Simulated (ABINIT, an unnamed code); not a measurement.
# Quasiparticle gap of Sr3AsN (Pm-3m) in ABINIT, part 3 of 3

Wanted: ground state, empty states, screening and self-energy for Sr3AsN (Pm-3m).

ABINIT 10.8.3; PBEsol and many-body steps on it, plane waves. Known limits of the many-body steps: not at the basis limit; screening runs away on this mesh; no spin-orbit coupling; coarse k mesh.

So far. Step 4 (Empty states on the mesh, 2×2×2 mesh, 101 bands): On this mesh the gap is 0.403 eV. Step 5 (Screening, 2×2×2 mesh, 93 bands, screening to 98 eV): Local fields lower ε∞ by 9 %. The value itself is an artefact of the mesh, where one narrow direct gap carries too much weight.

## Step 6: Self-energy, 2×2×2 mesh, 93 bands, screening to 98 eV

The self-energy is evaluated for the states that the input lists, and the levels follow from it, in one-shot runs by the linearised quasiparticle equation.

This step: G0W0 on PBEsol, plane waves, norm-conserving pseudopotentials.

Contents of run.abi:

```
acell 3*1.0 Angstrom
rprim 
  5.095669390000 0.000000000000 0.000000000000
  0.000000000000 5.095669390000 0.000000000000
  0.000000000000 0.000000000000 5.095669390000
ntypat 3
znucl 38 33 7
natom 5
typat 1 1 1 2 3
xred 
  0.000000000000 0.500000000000 0.500000000000
  0.500000000000 0.000000000000 0.500000000000
  0.500000000000 0.500000000000 0.000000000000
  0.000000000000 0.000000000000 0.000000000000
  0.500000000000 0.500000000000 0.500000000000
pp_dirpath "pseudos"
pseudos "Sr.upf, As.upf, N.upf"
ecut 44
ngkpt 2 2 2
nshiftk 1
shiftk 0 0 0
kptopt 1
chksymbreak 0
istwfk *1
occopt 1
irdwfk 1
optdriver 4
nband 93
gwcalctyp 0
ecutsigx 44
symsigma 1
nkptgw 1
kptgw 
  0.0000000000 0.0000000000 0.0000000000
bdgw 
  27 32
ecuteps 3.6
irdscr 1
ppmodel 1
indata_prefix "in"
outdata_prefix "out"
tmpdata_prefix "tmp"
```

Command:

```console
$ OMP_NUM_THREADS=1 mpirun -n 4 abinit run.abi > log
```

Numbers of over 12 decimals in the logs are rounded to 6 here.

The log of the run:

```text
.Version 10.8.3 of ABINIT. v10.8.2 released Aug 2026.

 Symmetries : space group Pm -3 m (#221); Bravais cP (primitive cubic)
[... echo of the input left out ...]
== DATASET  1 ==================================================================
-   mpi_nproc: 4, omp_nthreads: 1 (-1 if OMP is not activated)

--- !DatasetInfo
iteration_state: {dtset: 1, }
dimensions: {natom: 5, nkpt: 4, mband: 93, nsppol: 1, nspinor: 1, nspden: 1, mpw: 12533, }
cutoff_energies: {ecut:  44.0, pawecutdg:  -1.0, }
electrons: {nelect:   5.80000000E+01, charge:   0.00000000E+00, occopt:   1.00000000E+00, tsmear:   1.00000000E-02, }

 SIGMA: Calculation of the GW corrections

 Based on a program developped by R.W. Godby, V. Olevano, G. Onida, and L. Reining.
 Incorporated in ABINIT by V. Olevano, G.-M. Rignanese, and M. Torrent.
.Using double precision arithmetic ; gwpc =  8

[... cell and pseudopotentials left out ...]
--------------------------------------------------------------------------------

 ==== K-mesh for the wavefunctions ====
 Number of points in the irreducible wedge :     4
[... list of points left out ...]
 Together with 48 symmetry operations and time-reversal symmetry
 yields     8 points in the full Brillouin Zone.

 ==== Q-mesh for screening function ====
 Number of points in the irreducible wedge :     4
[... list of points left out ...]
 Together with 48 symmetry operations and time-reversal symmetry
 yields     8 points in the full Brillouin Zone.

 vcoul_init : cutoff-mode = AUXILIARY_FUNCTION
 q-points for optical limit:   1
     1)      0.000010    0.000020    0.000030
 setmesh: FFT mesh size selected  =    60x   60x   60
          total number of points  =       216000

 Number of electrons calculated from density =   58.0000; Expected =   58.0000
 average of density, n =  0.064957
 r_s =    1.5432
 omega_plasma =   24.5850 [eV]

 === KS Band Gaps ===
  >>>> For spin  1
   Minimum direct gap =   0.4031 [eV], located at k-point      :   0.0000  0.0000  0.0000
   Fundamental gap    =   0.4031 [eV], Top of valence bands at :   0.0000  0.0000  0.0000
                                       Bottom of conduction at :   0.0000  0.0000  0.0000
 SIGMA fundamental parameters:
 PLASMON POLE MODEL  1
 number of plane-waves for SigmaX                12533
 number of plane-waves for SigmaC and W            257
 number of plane-waves for wavefunctions         12533
 number of bands                                    93
 number of independent spin polarizations            1
 number of spinorial components                      1
 number of k-points in IBZ                           4
 number of q-points in IBZ                           4
 number of symmetry operations                      48
 number of k-points in BZ                            8
 number of q-points in BZ                            8
 number of frequencies for dSigma/dE                 9
 frequency step for dSigma/dE [eV]                0.25
 number of omega for Sigma on real axis              0
 max omega for Sigma on real axis  [eV]           0.00
 zcut for avoiding poles [eV]                     0.10

 EPSILON^-1 parameters (SCR file):
 dimension of the eps^-1 matrix on file            257
 dimension of the eps^-1 matrix used               257
 number of plane-waves for wavefunctions         12533
 number of bands                                    93
 number of q-points in IBZ                           4
 number of frequencies                               2
 number of real frequencies                          1
 number of imag frequencies                          1

 matrix elements of self-energy operator (all in [eV])

 Perturbative Calculation

--- !SelfEnergy_ee
iteration_state: {dtset: 1, }
kpoint     : [   0.000,    0.000,    0.000, ]
spin       : 1
KS_gap     :    0.403
QP_gap     :    0.544
Delta_QP_KS:    0.141
data: !SigmaeeData |
     Band     E0 <VxcDFT>   SigX SigC(E0)      Z dSigC/dE  Sig(E)    E-E0       E
       27   6.452 -15.300 -18.259   3.613   0.752  -0.330 -14.808   0.492   6.944
       28   6.452 -15.300 -18.259   3.613   0.752  -0.330 -14.808   0.492   6.944
       29   6.452 -15.300 -18.259   3.613   0.752  -0.330 -14.808   0.492   6.944
       30   6.855  -9.771  -5.438  -3.546   0.803  -0.245  -9.138   0.633   7.488
       31   6.898  -8.375  -3.998  -3.691   0.808  -0.237  -7.821   0.554   7.452
       32   6.898  -8.375  -3.998  -3.691   0.808  -0.237  -7.821   0.554   7.452

== END DATASET(S) ==============================================================
================================================================================

 -outvars: echo values of variables after computation  --------
           etotal      0.0000000000E+00
            nband          93
             nkpt           4
          spgroup         221
 [... the other variables as echoed above ...]

 Calculation completed.
```

This step gave:

* G0W0 gap on the points computed: 0.508 eV
* starting gap on the mesh: 0.4030 eV
* k of the valence top: 0, 0, 0
* k of the conduction bottom: 0, 0, 0
* Z at the valence top: 0.752
* Z at the conduction bottom: 0.808
* least direct G0W0 gap on the computed points: 0.508 eV

The gap on the mesh goes from 0.40 eV to 0.51 eV, a correction of +0.10 eV.

Limits: finite bands, cutoff and mesh; no spin-orbit coupling; coarse k mesh. v1 is the top filled band, c1 the lowest empty one. Levels before and after the correction, in eV, zero at the valence-band top of each column:

```tsv
	conduction bottom	valence top
Kohn-Sham	0.40	0.00
G0W0	0.51	0.00
```

```tsv
	level	energy (eV)
Kohn-Sham	Γ v3-v1	0.000
Kohn-Sham	Γ c1	0.403
Kohn-Sham	Γ c2-c3	0.446
G0W0	Γ v3-v1	0.000
G0W0	Γ c1	0.544
G0W0	Γ c2-c3	0.508
```

## Step 8: Summary of results

| Quantity | Value |
| --- | --- |
| PBEsol gap | 0.40 eV, direct |
| G0W0 gap on the mesh | 0.51 eV |
| GW settings | 2×2×2 mesh, 93 bands, screening to 98 eV, Godby-Needs plasmon pole |
| known limits | not at the basis limit; screening runs away on this mesh; no spin-orbit coupling; coarse k mesh |

**Reading.** G0W0 moves the gap on the mesh from 0.40 eV to 0.51 eV (+0.10 eV), with Z of 0.75 and 0.81 at the edges. Local fields lower the RPA ε∞ on this mesh from 191.54 to 173.44; a Γ-centred mesh this coarse tends to raise both, most where the direct gap is narrow, while a short band sum lowers them. Only 1 of the mesh's irreducible points was corrected, so a valley elsewhere could overtake. The dearest step here is «bands along the symmetry lines». Bands and cutoff are finite, so the gap is not at the basis limit. The miss can reach some tenths of an eV and take either sign; the mesh is an error of its own. In the G0W0 run levels were corrected at 1 k point alone, so a gap called «on the mesh» is the least over those, and an edge elsewhere would be missed. The 2×2×2 mesh is coarse for this cell, which bears on the long-range parts of exchange and screening. On this mesh the RPA ε∞ passes 90, more than nearly any semiconductor shows; a coarse mesh does this where one point with a narrow direct gap carries much weight. The screening is then too strong, and the G0W0 gap should not be taken as the material's. The many-body steps are scalar-relativistic: spin-orbit coupling is not in them.

[Paths, hosts, dates, memory and timing lines, banners, echoed tables and standing remarks are left out of the program output.]

[Logs are printed without paths, hosts, clocks, repeated set-up lines and the standing remarks that a program may print on its own settings, such as how far it seeks lower states.]

[Runs of the session that timed out or met a known fault of the program may be left out.]

[Hosts, paths, dates, database ids (printed as entryN), source tags and the programs' standing remarks are cut or masked in the printed files.]

[G0W0 gaps are taken among the corrected bands and points alone; a level outside them can change the order at an edge.]

[Where the unnamed code stands beside ABINIT at settings called matched, ABINIT's density can come from a denser mesh and the files from another edition; pairs whose starting gaps differed by over 0.03 eV were left out, so agreement reads better than it is.]
